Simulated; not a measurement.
# InBiSe2S (model structure) sheet: optical absorption, part 2 of 3

A sheet has no bulk dielectric constant, so the results for InBiSe2S (model structure) are given per area. The structure is a model built here, which may or may not match a known phase.

DFT, PBE, plane-wave PAW, default files, scalar-relativistic, independent-particle optical response without local fields.

So far: Set-up; Relaxation.

### Step 3. Ground state and bands

First the ground state: is it a metal or has it a gap?

This step: DFT, PBE, plane-wave PAW, default files, scalar-relativistic, ground state.

input.yaml

```yaml
crystal:
  lattice:
    - [4.0367982078, -5.8e-09, 0.0]
    - [2.0183991089, 3.495969795, 0.0]
    - [0.0, 0.0, 36.9338783474]
  atoms:
    - { symbol: Bi, position: [0.3333333333, 0.3333333333, 0.2600648435] }
    - { symbol: In, position: [0.6666666667, 0.6666666667, 0.3644752193] }
    - { symbol: Se, position: [0.0, 0.0, 0.3147544965] }
    - { symbol: Se, position: [0.6666666667, 0.6666666667, 0.2158815799] }
    - { symbol: S, position: [0.3333333333, 0.3333333333, 0.3955222609] }
  periodic: [true, true, false]
kpoints:
  mp_grid: { grid: [8, 8, 1] }
  band_path:
    path:
      - [0.0, 0.0, 0.0]
      - [0.0, -0.5, 0.0]
      - [0.33333333, -0.33333333, 0.0]
      - [0.0, 0.0, 0.0]
    npoints: 20
scf:
  occupations: { method: fermi_dirac, width: 0.05 }
  n_extra_bands: 9
hamiltonian:
  xc: pbe
  pseudopotentials: { kind: paw }
output:
  forces: true
  stress: true
  populations: true
  write_bands: true
  write_density: true
  write_potential: true
  elf: true
  volumetric_format: npy
```

On the command line:

```console
$ dft run input.yaml --threads 4 --pin off --max-ram 8192MiB --backend cpu --events-out ev --progress --plain --runs-dir out
```

Numbers of over 12 decimals in the logs are rounded to 6 here.

What it wrote:

```text
[...]
Crystal: 5 atoms, lattice volume = 521.230 Å³
Basis set: ecut = 420 eV, 10215 PW (Γ), exchange–correlation on 54×54×500 points (8 copies of the dense FFT grid, shifted against one another)
Bands: 42, of which v1, the nominal top of the filled ones, is band 33 counted from 1 (32 counted from 0)
Symmetry: 6 space group operations
[...]
k-points: 10 of 64 (time reversal used)
[...]
SCF iter   1: F=—  HF=-29836.780044 eV  |F-HF|=—  |Δ(HF+E_count)|=         —  Δρ=8.95e-4  dr2=1.53e-2  ethr=1.77e-3  ⟨swp⟩=15.7  Hψ=2794  notcnv=0  defer=5
[...]
SCF iter   8: F=-29836.780949 eV  HF=-29836.780949 eV  |F-HF|=1.28e-7  |Δ(HF+E_count)|=   4.77e-7  Δρ=4.89e-6  dr2=9.35e-8  ethr=1.52e-10  ⟨swp⟩=27.8  Hψ=5089  notcnv=0
SCF 1 converged in 8 iterations: F = -29836.780949 eV  dr2 = 9.35e-8
[...]
NSCF: frozen V_eff on 61 k-points
WARN: The output density's exchange-correlation potential varies sharply where the density is thin. Do not read a vacuum level from v_tot or v_xc, or from such a field of the output density. On a cell that repeats whose density bears no net charge and no dipole along the vacuum's axis use v_es (v_loc + v_h of the components); under efield.dipole_correction with no amplitude use v_es + v_field, which holds any externa [...]
SCF converged after 8 iterations
Free energy (F): -29836.780949 eV
[...]
Internal energy: -29836.780948 eV  (E = F + TS)
E sigma→0 (E₀):  -29836.780948 eV
Entropy (-TS):   -0.000001 eV (-0.000 meV/atom)
Fermi energy:    -5.424237 eV
[...]
--- Forces (eV/Å), atoms counted from 1 ---
  atom   1  Bi    -0.00000000    -0.00000000    -0.00491347
  atom   2  In     0.00000000    -0.00000000     0.00147110
  atom   3  Se    -0.00000000    -0.00000000    -0.00293223
  atom   4  Se     0.00000000     0.00000000     0.00452601
  atom   5  S     -0.00000000     0.00000000     0.00179585
  max |Σ_I F_I| component: 5.27e-5 eV/Å
--- 2D stress c σ (N/m, compression-positive) ---
       -0.011784      -0.000000       0.000000
       -0.000000      -0.011784       0.000000
        0.000000       0.000000       0.000000
  P = ½ c Tr σ = -0.0118 N/m
--- Band table (eV; the first three rows and the last of 10) ---
  k-point 0: bands = [... 29 lower, -7.0363, -6.5546, -6.5546, -6.4014, -4.9084, -3.7997, -3.3610, -3.3610, ... 5 higher]
  k-point 1: bands = [... 29 lower, -7.1876, -6.8236, -6.5089, -6.0572, -4.4204, -3.6825, -3.1461, -2.9824, ... 5 higher]
  k-point 2: bands = [... 29 lower, -7.5584, -6.8519, -6.5629, -6.5612, -4.3316, -3.3986, -2.8273, -2.4511, ... 5 higher]
  k-point 9: bands = [... 29 lower, -8.0020, -7.8301, -7.0409, -6.3305, -4.2975, -3.2280, -2.4337, -1.8710, ... 5 higher]
  the weakly bound empty levels are not read free of the cell's end (no_gap_told)
--- Löwdin populations: 5 sites ---
  site symbol       q [e]
     0     Bi     14.3287
     1     In     12.5367
     2     Se     16.3806
     3     Se     16.3065
     4      S      6.2807
  spilling = 0.002526 (of n_electrons = 66.000000)
```

Elapsed: 19 s, on 4 threads of Arm Neoverse V2, shared host; peak memory 1.4 GiB.

This step gave:

```
free energy                  : -29836.7809 eV
Fermi energy                 : -5.424 eV
gap by band count            : 1.149 eV
electrons                    : 66
symmetry operations          : 6
gap on the path              : 1.108 eV
least direct gap on the path : 1.493 eV
```

There is a gap, 1.11 eV on the path, so no carriers' term is needed.

The electronic bands at the labelled points (eV, zero at the Fermi level; v1 is the highest filled band, c1 the lowest empty one):

```
  point     v4     v3     v2     v1    c1    c2    c3    c4
      Γ  -1.61  -1.13  -1.13  -0.98  0.52  1.62  2.06  2.06
halfway  -2.13  -1.43  -1.14  -1.14  1.09  2.03  2.60  2.97
      M  -2.58  -1.84  -1.41  -1.29  0.71  1.73  2.72  3.17
halfway  -2.60  -2.31  -1.46  -1.05  1.14  2.19  2.48  3.54
      K  -2.52  -2.38  -1.75  -0.88  1.14  2.16  3.32  3.42
halfway  -2.38  -1.85  -1.25  -0.75  1.31  2.10  2.48  3.23
      Γ  -1.61  -1.13  -1.13  -0.98  0.52  1.62  2.06  2.06
```

ELF in the ca plane at fractional y = 0.333, with atoms of Bi and S within 0.2 Å of it. It is the smooth field of the valence electrons, not physical close to the nuclei.

Ten even steps from '0' (0.00) to '9' (0.92), each cell a mean:
```
00000000000000013577765311135777421122221000
00000000000000024677775310146787521111100000
00000000000000024677765311136777421122211000
00000000000000012456653333223565311245665321
00000000000000000123333444432232112478888753
00000000000000000001124433442100003788799975
00000000000000000000134211443100014784179986
00000000000000000000134221343100014783169986
00000000000000000001124323442100003788689975
00000000000000000123333444432222112578998753
00000000000000002356553333223565311246665421
```
Atoms in or near the plane, at fractional coordinates: Bi at (0.26, 0.33), S at (0.40, 0.33).

Electrostatic potential energy in the ca plane at fractional y = 0.333, with atoms of Bi and S within 0.2 Å of it. With pseudopotentials it is smooth inside the atoms' cores, unlike the true potential.

Ten even steps from '0' (-45 eV) to '9' (0 eV), each cell a mean:
```
99999999999999999998889988999888888888999999
99999999999999999998889999999888887788999999
99999999999999999998889999999888888888999999
99999999999999999999988877889999988888999999
99999999999999999999987534689999999987679999
99999999999999999999975100268999999862137999
99999999999999999999872000058999999830205999
99999999999999999999872000048999999830204899
99999999999999999999974000268999999851027999
99999999999999999999987423688999999986678999
99999999999999999999988877889999998888899999
```
Atoms in or near the plane, at fractional coordinates: Bi at (0.26, 0.33), S at (0.40, 0.33).

### Step 4. Spectrum

With the density converged, the vertical transitions are summed over the zone.

This step: DFT, PBE, plane-wave PAW, default files, scalar-relativistic, independent-particle optical response without local fields.

input.yaml, the sections that differ from step 3:

```yaml
kpoints:
  mp_grid: { grid: [8, 8, 1] }
scf:
  occupations: { method: fixed }
output:
  optics:
    e_range: [0, 12]
    de: 0.05
    sigma: 0.05
    nscf_kmesh: { grid: [12, 12, 1] }
    bands: { spectra_wanted_up_to: 12 }
# crystal, hamiltonian: as in step 3
```

What it wrote:

```text
[...]
Crystal: 5 atoms, lattice volume = 521.230 Å³
Basis set: ecut = 420 eV, 10215 PW (Γ)
Bands: 40, of which v1, the nominal top of the filled ones, is band 33 counted from 1 (32 counted from 0)
Symmetry: 6 space group operations
[...]
k-points: 10 of 64 (time reversal used)
[...]
SCF iter   1: F=—  HF=-29836.782190 eV  |F-HF|=—  |Δ(HF+E_count)|=         —  Δρ=9.21e-4  dr2=2.05e-2  ethr=1.77e-3  ⟨swp⟩=7.4  Hψ=1629  notcnv=0  defer=50
[...]
SCF iter  14: F=-29836.780947 eV  HF=-29836.780947 eV  |F-HF|=7.28e-11  |Δ(HF+E_count)|=  5.09e-11  Δρ=1.98e-8  dr2=3.22e-12  ethr=1.00e-12  ⟨swp⟩=23.8  Hψ=2672  notcnv=0
SCF 1 converged in 14 iterations: F = -29836.780947 eV  dr2 = 3.22e-12
[...]
output.optics: what the bands over the 94 summed would add to eps1, eps2 and the energy-loss function is held between a lower and an upper bound (8 Lanczos steps). eps1, eps2 and their loss function (loss_summed_bands) are given on every row as the summed bands alone make them. Along an axis, on a row where the two bounds hold the loss function to about 1 % of the greater of itself and 0.5 % of |1/eps|, its cell (loss_completed) is given, with the completed eps1 and eps2 that it is formed of (a cell that is left empty reads nan in the table and null in the record). The two bounds hold it so along every axis on all 241 rows up to 12.000 eV. [rest of the remark cut]
SCF converged after 14 iterations
Free energy (F): -29836.780947 eV
[...]
Internal energy: -29836.780947 eV  (E = F + TS)
E sigma→0 (E₀):  -29836.780947 eV
Fermi energy:    -6.057076 eV
[...]
--- Band table (eV; the first three rows and the last of 10) ---
  k-point 0: bands = [... 29 lower, -7.0362, -6.5544, -6.5544, -6.4013, -4.9082, -3.7996, -3.3609, -3.3609, ... 3 higher]
  k-point 1: bands = [... 29 lower, -7.1874, -6.8235, -6.5088, -6.0571, -4.4202, -3.6824, -3.1460, -2.9823, ... 3 higher]
  k-point 2: bands = [... 29 lower, -7.5583, -6.8518, -6.5629, -6.5610, -4.3315, -3.3985, -2.8271, -2.4510, ... 3 higher]
  k-point 9: bands = [... 29 lower, -8.0019, -7.8300, -7.0408, -6.3304, -4.2974, -3.2279, -2.4336, -1.8709, ... 3 higher]
  ° read free of the cell's end (the report's vacuum.weakly_bound_levels)
```

Elapsed: 1.8 min, on 4 threads; peak memory 1.7 GiB.

Read-outs, printed or worked out from the files:

| Quantity | Value |
| --- | --- |
| static polarisability along x | 10.35 Å |
| onset (0.5 % absorbance, or the direct gap if higher) | 1.560 eV |
| strongest absorbance peak | 3.297 eV |
| peak absorbance | 30.89 % |
| least direct gap on the mesh | 1.493 eV |
| bands summed | 94 |
| spectra valid up to | 18.30 eV |
| program's estimate of the k-sum error in Im epsilon | 0.08 % |
| electrons in the f-sum | 29.67 |

The absorbance of the free sheet, E ∥ x or y has structure finer than the step of the table below, so its rows give means over 0.5 eV, whole bins alone (the curve runs from 0 to 12 eV). Peaks (eV: height): 2.10: 22.8, 3.05: 28.1, 3.30: 30.9, 4.50: 21.5, 5.55: 13.4, 7.70: 18.7.

Absorbance of the free sheet, E ∥ x or y against photon energy; means over each step:

photon energy (eV), absorbance of the free sheet, E ∥ x or y (%) and a bar:
```
      1.0        0.0 
      1.5        2.0 ##
      2.0       14.9 ################
      2.5       13.4 ###############
      3.0       22.0 ########################
      3.5       27.3 ##############################
      4.0       19.6 ######################
      4.5       17.1 ###################
      5.0       10.7 ############
      5.5       10.4 ###########
      6.0       11.1 ############
      6.5       10.9 ############
      7.0       11.3 ############
      7.5       16.2 ##################
      8.0       16.1 ##################
      8.5       12.2 #############
      9.0       10.5 ############
      9.5        9.5 ##########
     10.0        7.9 #########
     10.5        7.1 ########
     11.0        7.2 ########
     11.5        6.7 #######
```

The Im polarisability per area, E ∥ x or y has structure finer than the step of the table below, so its rows give means over 0.25 eV, whole bins alone (the curve runs from 0 to 12 eV). Peaks (eV: height): 1.700: 8.26, 2.050: 23.2, 3.000: 21.5, 3.300: 22.5, 4.500: 9.78.

The Im polarisability per area, E ∥ x or y by photon energy; means over each step:

```
photon energy (eV)  Im polarisability per area, E ∥ x or y (Å)
              1.25                                      4.4e-5
              1.50                                       0.659
              1.75                                        6.45
              2.00                                        16.3
              2.25                                        15.7
              2.50                                        8.77
              2.75                                        9.69
              3.00                                        17.0
              3.25                                        19.9
              3.50                                        17.8
              3.75                                        13.1
              4.00                                        10.3
              4.25                                        6.75
              4.50                                        8.46
              4.75                                        5.24
              5.00                                        3.88
              5.25                                        2.53
              5.50                                        3.58
              5.75                                        3.79
              6.00                                        3.08
              6.25                                        3.22
              6.50                                        2.90
              6.75                                        2.95
              7.00                                        2.67
              7.25                                        3.74
              7.50                                        3.80
              7.75                                        4.52
              8.00                                        3.62
              8.25                                        3.52
              8.50                                        2.47
              8.75                                        2.10
              9.00                                        2.11
              9.25                                        2.00
              9.50                                        1.70
              9.75                                        1.51
             10.00                                        1.35
             10.25                                        1.23
             10.50                                        1.09
             10.75                                        1.24
             11.00                                        1.06
             11.25                                        1.08
             11.50                                       0.989
             11.75                                       0.957
```

The Re polarisability per area, E ∥ x or y by photon energy:

photon energy (eV), Re polarisability per area, E ∥ x or y (Å) and a bar from the least value:
```
      0.0       10.3 ################
      0.5       10.7 #################
      1.0       12.0 ##################
      1.5       16.8 #######################
      2.0       23.9 ##############################
      2.5        8.4 ##############
      3.0       13.2 ###################
      3.5       -2.1 ####
      4.0       -5.9 
      4.5       -4.3 ##
      5.0       -4.1 ##
      5.5       -0.5 #####
      6.0       -1.4 #####
      6.5       -0.8 #####
      7.0       -0.3 ######
      7.5       -0.6 #####
      8.0       -2.0 ####
      8.5       -2.7 ###
      9.0       -2.1 ####
      9.5       -2.1 ####
     10.0       -1.8 ####
     10.5       -1.5 ####
     11.0       -1.4 ####
     11.5       -1.4 #####
     12.0       -1.3 #####
```

[end of part 2 of 3]

[Logs are printed without paths, hosts, clocks, repeated set-up lines and the standing remarks that a program may print on its own settings, such as how far it seeks lower states.]

[Hosts, paths, dates, database ids (printed as entryN), source tags and the programs' standing remarks are cut or masked in the printed files.]
